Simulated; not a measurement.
## PtS2 (P-3m1): free strain along c against strain, fitted and tested on a withheld row

System: PtS2 (P-3m1), 2 S and 1 Pt in the cell. From the study “PtS2 (P-3m1): modes against biaxial strain in the (0001) plane, that of a and b”.

Method: DFT PBE+D3(BJ), scalar-relativistic, plane waves, PAW; PAW set soft_1. Settings shared by all rows: cutoff 420 eV. Spin-orbit coupling is left out, which can matter for the heavy elements here. Only the zone centre was solved, so an instability at another wavevector cannot show here.

Stress is positive in compression; energies are extrapolated to zero smearing, and E0 is that at rest; the edges not held and the atoms are relaxed in each cell.

Results; the value marked ? is withheld:

| strain (%) | free strain along c (%) |
| --- | --- |
| -4 | 8.92 |
| -3 | 6.09 |
| -2 | ? |
| -1 | 1.67 |
| 0 | 0.00 |
| 1 | -1.58 |
| 2 | -2.87 |
| 3 | -4.06 |
| 4 | -5.39 |

Q: Choose a law, fit it, and give the withheld free strain along c (strain = -2 %).

**Law.** A free edge answers a strain in proportion at first, so a cubic holds the ratio and its change. In symbols, y = c0 + c1 x + c2 x² + c3 x³, both in %, with free strain along c in %.

**Fit.** Least squares on 8 rows gives c0 = -0.038177, c1 = -1.5879, c2 = 0.11358 and c3 = -0.01241.

| strain (%) | computed | fit | computed − fit |
| --- | --- | --- | --- |
| -4 | 8.92 | 8.925 | -0.005 |
| -3 | 6.09 | 6.083 | 0.007 |
| -1 | 1.67 | 1.676 | -0.006 |
| 0 | 0.00 | -0.038 | 0.038 |
| 1 | -1.58 | -1.525 | -0.055 |
| 2 | -2.87 | -2.859 | -0.011 |
| 3 | -4.06 | -4.115 | 0.055 |
| 4 | -5.39 | -5.367 | -0.023 |

At zero strain the ratio is −c1 = 1.59, the biaxial relaxation ratio of this plane.

**Prediction.** At strain = -2 % the law predicts 3.691 %. The computed value is 3.67 %, 0.021 below the prediction (0.6 % of it). The row lies between fitted rows, so this is an interpolation. The miss is smaller than the rms residual of the fit, 0.032.

Measured cost of this study's runs, whether or not they are used above (PBE+D3(BJ), PtS2, 3 atoms, cutoff 420 eV), all on 4 threads of Arm Neoverse V1, shared host:

| run | k-mesh | runs | wall time |
| --- | --- | --- | --- |
| cell relaxation | 6×6×4 | 1 | 2.9 s |
| cell relaxation | 12×12×8 | 10 | 4.8 to 15 s each |
| DFPT phonons | 12×12×8 | 9 | 32 to 38 s each |

[Hosts, paths, dates, database ids (printed as entryN), source tags and the programs' standing remarks are cut or masked in the printed files.]
